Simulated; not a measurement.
## Where Ta_Hf puts its levels in the gap of HfO2 (P2_1/c)

Wanted: the transition levels of a substitutional impurity in HfO2 (P2_1/c), from a cell of 96 host atoms with 1 Hf taken out and 1 Ta put in.

Main program and level: unnamed code; place-levels on r2SCAN runs: charge-transition levels and formation energies with image-charge correction and potential alignment at the atomic sites; PAW set soft_1.

### 1. Set-up

The cell holds 96 atoms: 31 Hf, 64 O and 1 Ta. Its edges and angles: a = 10.229 Å, b = 10.363 Å, c = 10.593 Å, α = 90.0°, β = 99.5°, γ = 90.0°. It derives from HfO2 (space group P2_1/c). Nearest the centre at fractional (0.638, 0.521, 0.604): Ta88 at 0.00 Å, O93 at 2.04 Å, O22 at 2.05 Å, O68 at 2.14 Å, O84 at 2.14 Å, O91 at 2.16 Å, O53 at 2.24 Å, O90 at 2.25 Å.

Known beforehand: the electronic dielectric constant, principal values (4.69, 5.07, 5.10), and the static one, principal values (14.94, 18.84, 20.97), from a response run on this crystal (DFPT, PBEsol) at that run's own cell.

The cell's shortest repeat is 10.2 Å.

### 2. What was run first

A transition level is the Fermi level at which two charge states cost the same, so each charge needs its own total energy, at its own relaxed structure.

Each atom starts 0.05 Å or so off its site in a random direction. Forces are taken at one point at (¼, ¼, ¼). The cell holds 1 electron more than the neutral one, with a uniform background that keeps it neutral on the whole.

The sampling was tested on the host first: at the k-points planned (1x1x1 shifted 0.25 0.25 0.25) its energy lies 0.000 eV an atom from the dense-mesh value, under the bound of 0.02 eV set for this test; that bounds the host's error, not the defect's.

One of the inputs; charge, spin and start change from state to state.

qm1.relax/input.yaml

```yaml
crystal:
  lattice:
    - [5.1147261, 0.0, 0.00439019]
    - [0.0, 5.18131446, 0.0]
    - [-0.87521973, 0.0, 5.22383692]
  atoms:
    - { symbol: Hf, position: [0.27617736, 0.45817268, 0.70826145] }
    - { symbol: Hf, position: [0.72382264, 0.95817268, 0.79173855] }
    - { symbol: Hf, position: [0.72382264, 0.54182732, 0.29173855] }
    - { symbol: Hf, position: [0.27617736, 0.04182732, 0.20826145] }
    - { symbol: O, position: [0.44799702, 0.74237159, 0.97842199] }
    - { symbol: O, position: [0.55200298, 0.24237159, 0.52157801] }
    - { symbol: O, position: [0.55200298, 0.25762841, 0.02157801] }
    - { symbol: O, position: [0.44799702, 0.75762841, 0.47842199] }
    - { symbol: O, position: [0.06994267, 0.3334755, 0.34426316] }
    - { symbol: O, position: [0.93005733, 0.8334755, 0.15573684] }
    - { symbol: O, position: [0.93005733, 0.6665245, 0.65573684] }
    - { symbol: O, position: [0.06994267, 0.1665245, 0.84426316] }
  supercell: [2, 2, 2]
  defects: [{ substitution: { at: 87, symbol: Ta } }]
total_charge: -1
basis:
  ecutwfc: 500
  xc_grid: 2
hamiltonian:
  xc: r2scan
  pseudopotentials: { kind: paw, paw: { folder: soft_1 } }
kpoints:
  mp_grid: { grid: [1, 1, 1], shift: [0.25, 0.25, 0.25] }
scf:
  occupations: { method: fixed }
  max_iter: 100
output:
  forces: true
  charged_corrections:
    epsilon: [[5.04, 0.0, 0.14], [0.0, 5.07, 0.0], [0.14, 0.0, 4.75]]
    static_epsilon: [[20.65, 0.0, 1.35], [0.0, 18.84, 0.0], [1.35, 0.0, 15.26]]
relax:
  f_tol: 0.02
  max_steps: 80
  random_displacement: { amplitude: 0.05, seed: 5770 }
checkpoint:
  write: "../qm1.relax.run"
  compress: false
  write_wavefunctions: true
  write_every: 100000
```

The run is started by

```console
> dft run input.yaml --threads 5 --pin off --max-ram 37683MiB --backend cuda --events-out ev --progress --plain --runs-dir out
```

The relaxed structure is kept and the sampling changed to a 2×2×2 shifted mesh.

The run of this state that the levels use, under r2SCAN:

qm1.point/input.yaml

```yaml
crystal:
  checkpoint: "../qm1.relax.run"
  host: checkpoint
total_charge: -1
basis:
  ecutwfc: 500
  xc_grid: 2
hamiltonian:
  xc: r2scan
  pseudopotentials: { kind: paw, paw: { folder: soft_1 } }
kpoints:
  mp_grid: { grid: [2, 2, 2], shift: [0.5, 0.5, 0.5] }
scf:
  occupations: { method: fermi_dirac, width: 0.01 }
  max_iter: 100
output:
  forces: true
  eigenvalues: true
  charged_corrections:
    epsilon: [[5.04, 0.0, 0.14], [0.0, 5.07, 0.0], [0.14, 0.0, 4.75]]
    static_epsilon: [[20.65, 0.0, 1.35], [0.0, 18.84, 0.0], [1.35, 0.0, 15.26]]
    defect_position: [0.638089, 0.520914, 0.604131]
  eigenstates: { localisation: true }
  populations: true
  band_densities: [{ bands: [v1, v1] }, { bands: [c1, c1] }]
  write_density: true
  write_potential: true
  volumetric_format: npy
checkpoint:
  read: "../qm1.relax.run"
  write: "../qm1.point.run"
  compress: false
  write_wavefunctions: false
  write_every: 100000
```

Relaxations under r2SCAN at one point at (¼, ¼, ¼); times on 1 × NVIDIA H100 80GB HBM3 with 5 threads of AMD EPYC 7R13 (Zen 3), shared host:

```tsv
charge	moment (μB)	occupations	outcome	steps	largest displacement against the far atoms (Å)	time
−1	0	fixed	converged	13	0.23	32 s
0	1	fixed	converged	8	0.07	34 s
+1	0	fixed	converged	7	0.10	18 s
−1	2	fixed	converged	8	0.11	31 s
```

Single points under r2SCAN at a 2×2×2 shifted mesh; times on 1 × NVIDIA H100 80GB HBM3 with 5 threads of AMD EPYC 7R13 (Zen 3), shared host:

```tsv
charge	moment (μB)	occupations	outcome	time
−1	0	fermi-dirac	converged	18 s
0	1	fermi-dirac	converged	43 s
+1	0	fermi-dirac	converged	16 s
−1	2	fermi-dirac	converged	42 s
```

Distances (Å) from Ta88 to the nearest atoms after relaxation with r2SCAN:

```tsv
charge	moment (μB)	1.	2.	3.	4.	5.	6.
−1	0	O 2.00	O 2.04	O 2.10	O 2.20	O 2.21	O 2.22
−1	2	O 2.09	O 2.10	O 2.11	O 2.19	O 2.20	O 2.23
0	1	O 2.01	O 2.04	O 2.07	O 2.13	O 2.14	O 2.21
+1	0	O 1.94	O 1.97	O 2.05	O 2.06	O 2.07	O 2.19
```

### 3. place-levels, r2SCAN

A charged cell interacts with its images and the background, and its potential has another zero than the host's. place-levels removes the first by a point-charge model, screened by the static dielectric constant since the ions have relaxed around the charge, and the second by comparing potentials at atoms far from the defect.

The host is a run of the defect-free crystal in the same cutoffs, grids and k-points, so that basis and sampling errors cancel in part in the differences. Its band edges come from a run of the primitive cell that searches the zone for them. The host is run in a cell of 24 atoms on a matching mesh. Chemical potentials are energies per atom of Hf (hcp) and Ta (bcc), run with the same functional and cutoff.

levels.point.yaml

```yaml
host:
  run: host.point.run
  levels_from: { run: edges.point.run }
states: [qm1.point.run, q0_M1.point.run, qp1.point.run, qm1_M2.point.run]
geometry_from:
  qm1.point.run: qm1.relax.run
  q0_M1.point.run: q0_M1.relax.run
  qp1.point.run: qp1.relax.run
  qm1_M2.point.run: qm1_M2.relax.run
  host.point.run: host.relax.run
chemical_potentials:
  Hf:
    energy: -15733.791958
    dataset: "<sha256 of the dataset>"
  Ta:
    energy: -9945.170238
    dataset: "<sha256 of the dataset>"
epsilon:
  - [5.04, 0.0, 0.14]
  - [0.0, 5.07, 0.0]
  - [0.14, 0.0, 4.75]
static_epsilon:
  - [20.65, 0.0, 1.35]
  - [0.0, 18.84, 0.0]
  - [1.35, 0.0, 15.26]
vertical:
  - { from: qm1.point.run, to: qm1.point_neutral.run }
  - { from: qp1.point.run, to: qp1.point_neutral.run }
  - { from: qm1_M2.point.run, to: qm1_M2.point_neutral.run }
```

The run is started by

```console
> dft place-levels levels.point.yaml -- --threads 5 --pin off --max-ram 37683MiB
```

Numbers of over 12 decimals in the logs are rounded to 6 here.

What it wrote:

```text
[... repeated set-up lines and file paths are left out, and long positions are rounded to six places ...]
(+1/0) 3.881 eV above the valence edge, 0.715 eV under the conduction edge
(0/-1) 4.340 eV above the valence edge, 0.256 eV under the conduction edge
formation energy of charge +1: -0.466 eV with the Fermi level at the valence edge
formation energy of charge 0: +3.415 eV with the Fermi level at the valence edge
formation energy of charge -1: +7.755 eV with the Fermi level at the valence edge
vertical -1 to 0: no energy, since no alignment is typed
  the change from vertical[0].from (qm1.point.run) to vertical[0].to (qm1.point_neutral.run): by its potential at epsilon [[5.04, 0, 0.14], [0, 5.07, 0], [0.14, 0, 4.75]] it stands at 0.678 0.627 0.560, with an rms radius of about 2.5 Å (1.5 1.5 1.2 Å across [...]
vertical +1 to 0: no energy, since no alignment is typed
  the change from vertical[1].from (qp1.point.run) to vertical[1].to (qp1.point_neutral.run): by its potential at epsilon [[5.04, 0, 0.14], [0, 5.07, 0], [0.14, 0, 4.75]] it stands at 0.636 0.509 0.599, with an rms radius of about 2.7 Å (1.7 1.6 1.3 Å across [...]
vertical -1 to 0: no energy, since no alignment is typed
  the change from vertical[2].from (qm1_M2.point.run) to vertical[2].to (qm1_M2.point_neutral.run): by its potential at epsilon [[5.04, 0, 0.14], [0, 5.07, 0], [0.14, 0, 4.75]] it stands at 0.654 0.550 0.625, with an rms radius of about 2.0 Å (1.1 1.2 1.1 Å [...]
  edges by r2scan of host.levels_from (edges.point.run), its mesh sampled to repeats of 30.69 Å (the valence edge +0.092 eV and the conduction edge -0.106 eV from those of the host's own run), gap 4.596 eV; the host is sampled to repeats of 26.92 Å
  the defect's cells are sampled to repeats of 26.92 Å, like sampling
  charge +1: -534293.5169 eV with its correction of +0.029 eV, at epsilon [[20.65, 0, 1.35], [0, 18.84, 0], [1.35, 0, 15.26]], aligned at sites: -0.0795 eV, mean over 48 atomic sites at or beyond 5.11 Å from the defect at [0.6381, 0.5209, 0.6041], with [...]
  charge 0: +0.000 eV for its dipole among its images, +0.001 omitted
  charge -1: -534260.1089 eV with its correction of +0.145 eV, at epsilon [[20.65, 0, 1.35], [0, 18.84, 0], [1.35, 0, 15.26]], aligned at sites: -0.0365 eV, mean over 48 atomic sites at or beyond 5.11 Å from the defect at [0.6381, 0.5209, 0.6041], with [...]
  charge -1: states[0] (qm1.point.run) stands 0.346 eV higher, with a moment of 0.00 μB against 2.00
  of states[1] (q0_M1.point.run): stability_check_not_made
  of states[3] (qm1_M2.point.run): stability_check_not_made
  of states[0] (qm1.point.run): its displacements don't fall off away from the defect: farther atoms stand 0.011 Å off the host's places. [...]
  of vertical[0].from (qm1.point.run): its displacements don't fall off away from the defect: farther atoms stand 0.011 Å off the host's places. [...]
  of vertical[0].to (qm1.point_neutral.run): its displacements don't fall off away from the defect: farther atoms stand 0.011 Å off the host's places. [...]
  of vertical[1].to (qp1.point_neutral.run): stability_check_not_made
  of vertical[2].from (qm1_M2.point.run): stability_check_not_made
  of vertical[2].to (qm1_M2.point_neutral.run): it set out from the moments of a save, which an earlier run chose (saved_moments_taken); stability_check_not_made
```

It took 0.58 s on 5 threads of AMD EPYC 7R13 (Zen 3), shared host.

Levels between the charges placed, in eV above the valence top:

```tsv
	gap (eV)	(+1/0)	(0/−1)
r2SCAN	4.60	3.88	4.34
```

Corrections by state:

```tsv
charge	moment (μB)	image terms and alignment (eV)	band filling (eV)	ε used	over the lowest of its charge, as the program ranks them, band filling apart (eV)
+1	0.0	0.029	-	principal values (14.94, 18.84, 20.97)	0.000
0	1.0	0.000	-	-	0.000
−1	2.0	0.145	-	principal values (14.94, 18.84, 20.97)	0.000
−1	0.0	0.136	-	principal values (14.94, 18.84, 20.97)	0.346
```

The charged structures listed were also run neutral, and place-levels reads from each pair, by the potential or the spins, how wide the charge is by which they differ; that can be the carrier of either run.

```tsv
charge	rms radius (Å)	spread where it is widest against the cell (Å)	wide from (Å)	reading
+1	2.7	1.68	1.75	narrow
−1	2.0	1.24	1.79	narrow
```

The neutral runs of these pairs need not share the spin of the lowest neutral state, and very wide values only mean spread over the cell.

From the program's caveats on the states, each cut to its opening words:

- charge 0 (1 μB), −1 (2 μB): flagged: stability check not made
- charge −1: its displacements don't fall off away from the defect: farther atoms stand 0.011 Å off the host's places

The host's formation energy from the elements is -3.796 eV per atom; it sets how far the chemical potentials can move.

Limit set by the element alone; other compounds of these elements are not counted. Chemical potentials from the elements' reference states: Hf 0.00 eV, O -5.69 eV, Ta 0.00 eV. Formation energies (Hf-rich), with the Fermi level at the valence top and at the conduction bottom (gap 4.60 eV):

```tsv
charge	at valence top (eV)	at conduction bottom (eV)	correction included (eV)
+1	-0.47	4.13	0.03
0	3.42	3.42	0.00
−1	7.75	3.16	0.15
```

```tsv
Fermi level (eV)	lowest formation energy (eV)
0.00	-0.47
0.42	-0.05
0.83	0.37
1.25	0.79
1.67	1.20
2.09	1.62
2.51	2.04
2.93	2.46
3.34	2.88
3.76	3.29
4.18	3.42
4.60	3.16
```

Limit set by the element alone; other compounds of these elements are not counted. Chemical potentials from the elements' reference states: O 0.00 eV, Hf -11.39 eV, Ta 0.00 eV. Formation energy by charge state (O-rich; gap 4.60 eV):

```tsv
charge	at valence top (eV)	at conduction bottom (eV)	correction included (eV)
+1	-11.85	-7.26	0.03
0	-7.97	-7.97	0.00
−1	-3.63	-8.23	0.15
```

(Fermi level (eV), lowest formation energy (eV)): (0.00, -11.85), (0.42, -11.44), (0.83, -11.02), (1.25, -10.60), (1.67, -10.18), (2.09, -9.77), (2.51, -9.35), (2.93, -8.93), (3.34, -8.51), (3.76, -8.09), (4.18, -7.97), (4.60, -8.23)

### 4. Effect of the sampling

The relaxations' own energies give the levels at their sampling, for comparison.

levels.relax_mesh.yaml

```yaml
host:
  run: host.relax.run
  levels_from: { run: edges.relax.run }
states: [qm1.relax.run, q0_M1.relax.run, qp1.relax.run, qm1_M2.relax.run]
chemical_potentials:
  Hf:
    energy: -15733.791958
    dataset: "<sha256 of the dataset>"
  Ta:
    energy: -9945.170238
    dataset: "<sha256 of the dataset>"
```

The run is started by

```console
> dft place-levels levels.relax_mesh.yaml -- --threads 5 --pin off --max-ram 37683MiB
```

What it wrote:

```text
(+1/0) 3.880 eV above the valence edge, 0.715 eV under the conduction edge
(0/-1) 4.342 eV above the valence edge, 0.254 eV under the conduction edge
formation energy of charge +1: -0.467 eV with the Fermi level at the valence edge
formation energy of charge 0: +3.414 eV with the Fermi level at the valence edge
formation energy of charge -1: +7.755 eV with the Fermi level at the valence edge
  edges by r2scan of host.levels_from (edges.relax.run), its mesh sampled to repeats of 30.69 Å (the valence edge +0.096 eV and the conduction edge -0.182 eV from those of the host's own run), gap 4.596 eV; the host is sampled to repeats of 14.56 Å
[... the lines on each state left out ...]
```

Run time: 0.17 s. Hardware: 5 threads.

Levels between neighbouring charges, in eV above the valence top:

```tsv
	gap (eV)	(+1/0)	(0/−1)
one point at (¼, ¼, ¼)	4.60	3.88	4.34
a 2×2×2 shifted mesh	4.60	3.88	4.34
```

Going from one point at (¼, ¼, ¼) to a 2×2×2 shifted mesh moves the levels that carry no band-filling term by up to 0.00 eV and formation energies against the elements by up to 0.00 eV.

### 5. Results

| Quantity | Value |
| --- | --- |
| gap of the host | 4.60 eV (r2SCAN) |
| level (plus 1/0) | 3.88 eV above the valence top |
| level (0/minus 1) | 4.34 eV above the valence top |
| lowest of the charges placed, just above the valence top (0.02 eV) | +1 |
| lowest of the charges placed, just below the conduction bottom (0.02 eV) | −1 |
| lowest formation energy at mid-gap of the charges run, Hf-rich | 1.83 eV |
| lowest formation energy at mid-gap of the charges run, O-rich | -9.56 eV |

**Reading.** Of the charges placed (−1, 0 and +1), the lowest changes at 3.88 eV (+1/0) and 4.34 eV (0/−1) above the valence top, in a gap of 4.60 eV. Charges above +1 and below −1 were not placed, so these runs say nothing of levels that involve them. States placed: +1 at 0 μB; 0 at 1 μB; −1 at 2 μB and 0 μB. Other spin states or structures, where not listed, weren't placed. Ta is taken at its element; compounds, which aren't counted here, bound the chemical potentials and would shift these formation energies. The lowest formation energy (O-rich) is negative across the gap, so the defect would form by itself: these chemical potentials lie beyond what competing compounds allow, or the host is unstable against it. Going from one point at (¼, ¼, ¼) to a 2×2×2 shifted mesh moves the levels that carry no band-filling term by up to 0.00 eV and formation energies against the elements by up to 0.00 eV. Limits: r2SCAN makes the gap too small and tends to spread out bound carriers; where a gas molecule sets a chemical potential or the host's formation energy, its binding is uncorrected; spin–orbit coupling, which can matter with heavy atoms, is left out.

[Logs are printed without paths, hosts, clocks, repeated set-up lines and the standing remarks that a program may print on its own settings, such as how far it seeks lower states.]

[Hosts, paths, dates, database ids (printed as entryN), source tags and the programs' standing remarks are cut or masked in the printed files.]

[Where a table of states has a column of steps, it counts the stored structures, which are thinned; the runs took as many ionic steps or more.]

[A defect's name tells the site on which it was built; relaxed atoms can leave that site.]

[For some hosts the program warned that the k-mesh of the response run may be too coarse for force constants and the static dielectric constant; such warnings are not shown here.]
